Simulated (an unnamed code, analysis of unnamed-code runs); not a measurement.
# A hop of O in SnO2 (P4_2/mnm), charge +2, part 3 of 4

Aim: the barrier of one jump in SnO2 (P4_2/mnm) at charge +2: V_O hop (2.9 Å). The model is a cell of 72 host atoms with 1 O taken out; O is the atom that moves.

unnamed code; plane-wave PAW DFT, PBEsol; nudged elastic band between two relaxed defect structures at fixed charge in a uniform background.

So far: Set-up; Relaxation of the start point, charge +2; Relaxation of the end point, charge +2; Nudged elastic band, charge +2.

## (4) Nudged elastic band, charge +2 (continued)

Track of the atom that was set to move:

| image | x (Å) | y (Å) | z (Å) | nearest neighbour | distance (Å) |
| --- | --- | --- | --- | --- | --- |
| 0 | 3.309 | 3.374 | 3.234 | Sn | 2.037 |
| 1 | 3.206 | 3.754 | 3.496 | Sn | 1.992 |
| 2 | 3.237 | 4.113 | 3.876 | Sn | 1.957 |
| 3 | 3.351 | 4.453 | 4.265 | Sn | 1.973 |
| 4 | 3.466 | 4.856 | 4.504 | Sn | 1.999 |
| 5 | 3.598 | 5.268 | 4.664 | Sn | 2.035 |
| 6 | 3.79 | 5.604 | 4.759 | Sn | 2.04 |

The band met its tolerance of 0.04 eV/Å after 9 iterations, with image 3 on top (the start counts as 0). O12, which moves farthest between the ends, has 3 Sn at 2.04 to 2.13 Å nearest at the start and 2 Sn at 1.97 to 2.20 Å at the top.

## (5) Single point at the start point, PBEsol, denser k-mesh

Three single points on a mesh of more k-points (start, top, end) test the sampling. The start is shown; top and end are run alike.

This step: plane-wave PAW DFT, PBEsol; single point of a defect supercell on a structure of the PBEsol path.

The input, qp2.start.mesh/input.yaml:

```yaml
crystal:
  lattice:
    - [9.53680188, 0.0, 0.0]
    - [0.0, 9.53680188, 0.0]
    - [0.0, 0.0, 9.63728464]
  atoms:
    - { symbol: Sn, position: [0.24894926, 0.25039949, 0.16586108] }
    - { symbol: Sn, position: [0.0057532, -0.00571477, -0.00039661] }
[... 4 atom lines left out ...]
    - { symbol: Sn, position: [0.24901342, 0.24947896, 0.49961642] }
[... 1 atom line left out ...]
    - { symbol: O, position: [0.09388989, 0.40008409, 0.49960288] }
[... 2 atom lines left out ...]
    - { symbol: O, position: [0.34694034, 0.3537623, 0.33556858] }
[... 5 atom lines left out ...]
    - { symbol: O, position: [0.34689247, 0.35393056, 0.66362537] }
[... 3 atom lines left out ...]
    - { symbol: O, position: [0.40558031, 0.5942765, 0.1688436] }
[... 2 atom lines left out ...]
    - { symbol: Sn, position: [0.23348063, 0.76659246, 0.49961543] }
[... 2 atom lines left out ...]
    - { symbol: O, position: [0.16231255, 0.64699585, 0.33885948] }
[... 9 atom lines left out ...]
    - { symbol: O, position: [0.60200099, 0.39819686, 0.15612746] }
[... 5 atom lines left out ...]
    - { symbol: O, position: [0.58774224, 0.41246057, 0.49960567] }
[... 16 atom lines left out ...]
    - { symbol: Sn, position: [0.51328881, 0.48668248, 0.31846724] }
[... 2 atom lines left out ...]
    - { symbol: O, position: [0.64599943, 0.65324067, 0.33558036] }
[... 2 atom lines left out ...]
    - { symbol: Sn, position: [0.5133529, 0.48676287, 0.6807503] }
[... 3 atom lines left out ...]
    - { symbol: O, position: [0.84560113, 0.84673077, 0.66658406] }
total_charge: 2
basis:
  ecutwfc: 420
  xc_grid: 2
hamiltonian:
  xc: pbesol
kpoints:
  mp_grid: { grid: [2, 2, 2], shift: [0.5, 0.5, 0.5] }
scf:
  occupations: { method: fixed }
  max_iter: 150
output:
  forces: true
  eigenvalues: true
checkpoint:
  write: "../qp2.start.mesh.run"
  compress: false
  write_wavefunctions: false
  write_every: 100000
```

On the command line:

```console
$ dft run input.yaml --threads 4 --pin off --max-ram 14131MiB --backend cpu --events-out ev --progress --plain --runs-dir out
```

Numbers of over 12 decimals in the logs are rounded to 6 here.

The log of the run:

```text
[...]
Crystal: 71 atoms, lattice volume = 876.517 Å³
Basis set: ecut = 420 eV, 17113 PW (Γ), exchange–correlation on 128×128×144 points (8 copies of the dense FFT grid, shifted against one another)
Bands: 379, of which v1, the nominal top of the filled ones, is band 308 counted from 1 (307 counted from 0)
Symmetry: 1 space group operations
[...]
k-points: 4 of 8 (time reversal used)
[...]
SCF iter   1: F=—  HF=-169175.813150 eV  |F-HF|=—  |Δ(HF+E_count)|=         —  Δρ=1.32e-2  dr2=1.57e0  ethr=1.77e-3  ⟨swp⟩=4.0  Hψ=5508  notcnv=0  defer=276
[...]
SCF iter   3: F=—  HF=-169175.357164 eV  |F-HF|=—  |Δ(HF+E_count)|=   2.73e-2  Δρ=1.50e-3  dr2=3.25e-2  ethr=1.59e-5  ⟨swp⟩=2.0  Hψ=1990  notcnv=0  defer=188
[...]
--- Forces (eV/Å), atoms counted from 1 ---
  atom   1  Sn     0.00319711     0.00064652    -0.00012886
  atom   2  Sn    -0.00164069     0.00042250     0.00051935
  [... 4 atoms left out ...]
  atom   7  Sn     0.00588307     0.00250572    -0.00137023
  [... 1 atom left out ...]
  atom   9  O      0.00433420    -0.00332357     0.00042115
  [... 2 atoms left out ...]
  atom  12  O     -0.00916378    -0.00255687    -0.00011976
  [... 5 atoms left out ...]
  atom  18  O     -0.00848077    -0.00734088     0.00071229
  [... 3 atoms left out ...]
  atom  22  O     -0.00482399     0.00461910    -0.00505937
  [... 5 atoms left out ...]
  atom  28  O      0.00270769     0.00144997    -0.00565250
  [... 15 atoms left out ...]
  atom  44  O      0.00829161    -0.01032659     0.00142262
  [... 16 atoms left out ...]
  atom  61  Sn     0.00120235     0.00375742     0.00911778
  [... 2 atoms left out ...]
  atom  64  O      0.00835904     0.00877437    -0.00046672
  [... 2 atoms left out ...]
  atom  67  Sn    -0.00296061    -0.00158410    -0.00892710
  [... 4 atoms left out ...]
  max |Σ_I F_I| component: 3.42e-5 eV/Å
--- Band table (eV) ---
[...]
[... further k-points left out ...]
[key lines of the parts left out:]
SCF converged after 11 iterations
Free energy (F): -169175.347967 eV
Fermi energy:    8.821144 eV
```

Elapsed: 98 s, on 4 threads of Arm Neoverse V1, shared host; peak memory 5.4 GiB.

Numbers from this step:

```yaml
free_energy: -169175.3480 eV
```

## (6) Barrier from single points, PBEsol, denser k-mesh

Analysis of the runs above: barrier from PBEsol single points on the PBEsol path.

It gives:

```yaml
barrier_forward: 1.263 eV
barrier_backward: 1.263 eV
end_less_start: 2.48e-6 eV
```

This gives 1.263 eV against the band's 1.262 eV (backward 1.263 against 1.272 eV). This mesh holds only the band's own point and its sign variants, so it tests the average over those and no finer sampling.

## (7) Single point at the start point, LDA

Three single points with LDA show how much the barrier depends on that choice; lattice and path are kept. The start is shown; top and end are run alike.

This step: plane-wave PAW DFT, LDA; single point of a defect supercell on a structure of the PBEsol path.

qp2.start.lda/input.yaml, as its differences from qp2.start.mesh/input.yaml of step 5:

```diff
@@ -39,5 +39,5 @@
 hamiltonian:
-  xc: pbesol
+  xc: lda
 kpoints:
-  mp_grid: { grid: [2, 2, 2], shift: [0.5, 0.5, 0.5] }
+  mp_grid: { grid: [1, 1, 1], shift: [0.25, 0.25, 0.25] }
 scf:
@@ -49,3 +49,3 @@
 checkpoint:
-  write: "../qp2.start.mesh.run"
+  write: "../qp2.start.lda.run"
   compress: false
```

The log of the run:

```text
[...]
Crystal: 71 atoms, lattice volume = 876.517 Å³
Basis set: ecut = 420 eV, 17113 PW (Γ), exchange–correlation on 128×128×144 points (8 copies of the dense FFT grid, shifted against one another)
Bands: 379, of which v1, the nominal top of the filled ones, is band 308 counted from 1 (307 counted from 0)
Symmetry: 1 space group operations
[...]
k-points: 1
[...]
SCF iter   1: F=—  HF=-167228.243369 eV  |F-HF|=—  |Δ(HF+E_count)|=         —  Δρ=1.50e-2  dr2=2.12e0  ethr=1.77e-3  ⟨swp⟩=4.0  Hψ=1377  notcnv=0  defer=69
[...]
SCF iter  11: F=-167227.611601 eV  HF=-167227.611601 eV  |F-HF|=2.04e-9  |Δ(HF+E_count)|=   1.27e-8  Δρ=1.00e-6  dr2=8.51e-9  ethr=1.62e-11  ⟨swp⟩=4.0  Hψ=938  notcnv=0
SCF 1 converged in 11 iterations: F = -167227.611601 eV  dr2 = 8.51e-9
[...]
SCF converged after 11 iterations
Free energy (F): -167227.611601 eV
[...]
Internal energy: -167227.611601 eV  (E = F + TS)
E sigma→0 (E₀):  -167227.611601 eV
Fermi energy:    8.569344 eV
[...]
--- Forces (eV/Å), atoms counted from 1 ---
  atom   1  Sn    -0.01368697    -0.00621735    -0.01165818
  atom   2  Sn    -0.01993414     0.01869680     0.00051544
  [... 4 atoms left out ...]
  atom   7  Sn    -0.01029980    -0.00026578    -0.00125747
  [... 1 atom left out ...]
  atom   9  O     -0.02675175     0.04003443     0.00074987
  [... 2 atoms left out ...]
  atom  12  O     -0.00290218    -0.04551248    -0.01481819
  [... 5 atoms left out ...]
  atom  18  O     -0.00110253    -0.04574963     0.01653876
  [... 3 atoms left out ...]
  atom  22  O      0.05104601    -0.04930517    -0.01800732
  [... 5 atoms left out ...]
  atom  28  O      0.00253070     0.07331116    -0.00275446
  [... 15 atoms left out ...]
  atom  44  O     -0.04116610     0.03874468     0.00134445
  [... 16 atoms left out ...]
  atom  61  Sn     0.05064257    -0.05116459    -0.09689599
  [... 2 atoms left out ...]
  atom  64  O      0.04704305     0.00113260    -0.01623313
  [... 2 atoms left out ...]
  atom  67  Sn     0.05210732    -0.05080617     0.09710308
  [... 4 atoms left out ...]
  max |Σ_I F_I| component: 1.73e-5 eV/Å
--- Band table (eV) ---
[...]
```

Elapsed: 27 s, on 4 threads; peak memory 1.8 GiB; 1.7 min of CPU time.

Numbers from this step:

- free energy: -167227.6116 eV

## (8) Barrier from single points, LDA

Analysis of the runs above: barrier from LDA single points on the PBEsol path.

It gives:

```
barrier forward  : 1.311 eV
barrier backward : 1.321 eV
end less start   : -0.009987 eV
```

This gives 1.311 eV against the band's 1.262 eV.

## (9) Single point at the start point, r2SCAN

Three single points with a meta-GGA, at its higher cutoff of 500 eV, show what it does to the barrier on the path found. The start is shown; top and end are run alike.

This step: plane-wave PAW DFT, r2SCAN; single point of a defect supercell on a structure of the PBEsol path.

qp2.start.r2scan/input.yaml, as its differences from qp2.start.lda/input.yaml of step 7:

```diff
@@ -36,6 +36,6 @@
 basis:
-  ecutwfc: 420
+  ecutwfc: 500
   xc_grid: 2
 hamiltonian:
-  xc: lda
+  xc: r2scan
 kpoints:
@@ -49,3 +49,3 @@
 checkpoint:
-  write: "../qp2.start.lda.run"
+  write: "../qp2.start.r2scan.run"
   compress: false
```

The log of the run:

```text
[...]
Crystal: 71 atoms, lattice volume = 876.517 Å³
Basis set: ecut = 500 eV, 22271 PW (Γ), exchange–correlation on 144×144×144 points (8 copies of the dense FFT grid, shifted against one another)
Bands: 379, of which v1, the nominal top of the filled ones, is band 308 counted from 1 (307 counted from 0)
Symmetry: 1 space group operations
[...]
k-points: 1
[...]
SCF iter   1: F=—  HF=-171678.794153 eV  |F-HF|=—  |Δ(HF+E_count)|=         —  Δρ=1.60e-2  dr2=1.76e0  dr2_τ=3.13e0  ethr=1.77e-3  ⟨swp⟩=4.0  Hψ=1377  notcnv=0  defer=69
[...]
SCF iter   9: F=-171679.492970 eV  HF=-171679.492970 eV  |F-HF|=3.16e-8  |Δ(HF+E_count)|=   1.43e-9  Δρ=3.04e-6  dr2=5.64e-8  dr2_τ=7.22e-9  ethr=1.62e-11  ⟨swp⟩=13.0  Hψ=1985  notcnv=0
SCF 1 converged in 9 iterations: F = -171679.492970 eV  dr2 = 5.64e-8
[...]
SCF converged after 9 iterations
Free energy (F): -171679.492970 eV
[...]
Internal energy: -171679.492970 eV  (E = F + TS)
E sigma→0 (E₀):  -171679.492970 eV
Fermi energy:    8.513048 eV
[...]
--- Forces (eV/Å), atoms counted from 1 ---
  atom   1  Sn    -0.02253697    -0.00948531    -0.01879108
  atom   2  Sn    -0.03121487     0.02989264     0.00058165
  [... 4 atoms left out ...]
  atom   7  Sn    -0.02985738    -0.00696888    -0.00104987
  [... 1 atom left out ...]
  atom   9  O      0.02128107    -0.00939972     0.00060231
  [... 2 atoms left out ...]
  atom  12  O      0.05557954     0.01926922     0.00694856
  [... 5 atoms left out ...]
  atom  18  O      0.05746729     0.01633105    -0.00864949
  [... 3 atoms left out ...]
  atom  22  O      0.00289997    -0.00226683    -0.01231391
  [... 5 atoms left out ...]
  atom  28  O     -0.03186098     0.03564729     0.02327713
  [... 15 atoms left out ...]
  atom  44  O     -0.03157279     0.02879020     0.00135974
  [... 16 atoms left out ...]
  atom  61  Sn     0.01349091    -0.01138174    -0.07583238
  [... 2 atoms left out ...]
  atom  64  O     -0.01501221    -0.05724722     0.00891497
  [... 2 atoms left out ...]
  atom  67  Sn     0.01245457    -0.01359060     0.07607724
  [... 4 atoms left out ...]
  max |Σ_I F_I| component: 1.15e-2 eV/Å
--- Band table (eV) ---
[...]
```

Run time: 37 s. Hardware: 4 threads; peak memory 2.5 GiB.

Numbers from this step:

```yaml
free_energy: -171679.4930 eV
```

## (10) Barrier from single points, r2SCAN

Analysis of the runs above: barrier from r2SCAN single points on the PBEsol path.

It gives:

| Quantity | Value |
| --- | --- |
| barrier forward | 1.408 eV |
| barrier backward | 1.416 eV |
| end less start | -0.008068 eV |

This gives 1.408 eV against the band's 1.262 eV.

(Continued in part 4 of 4.)

[Logs are printed without paths, hosts, clocks, repeated set-up lines and the standing remarks that a program may print on its own settings, such as how far it seeks lower states.]

[Hosts, paths, dates, database ids (printed as entryN), source tags and the programs' standing remarks are cut or masked in the printed files.]
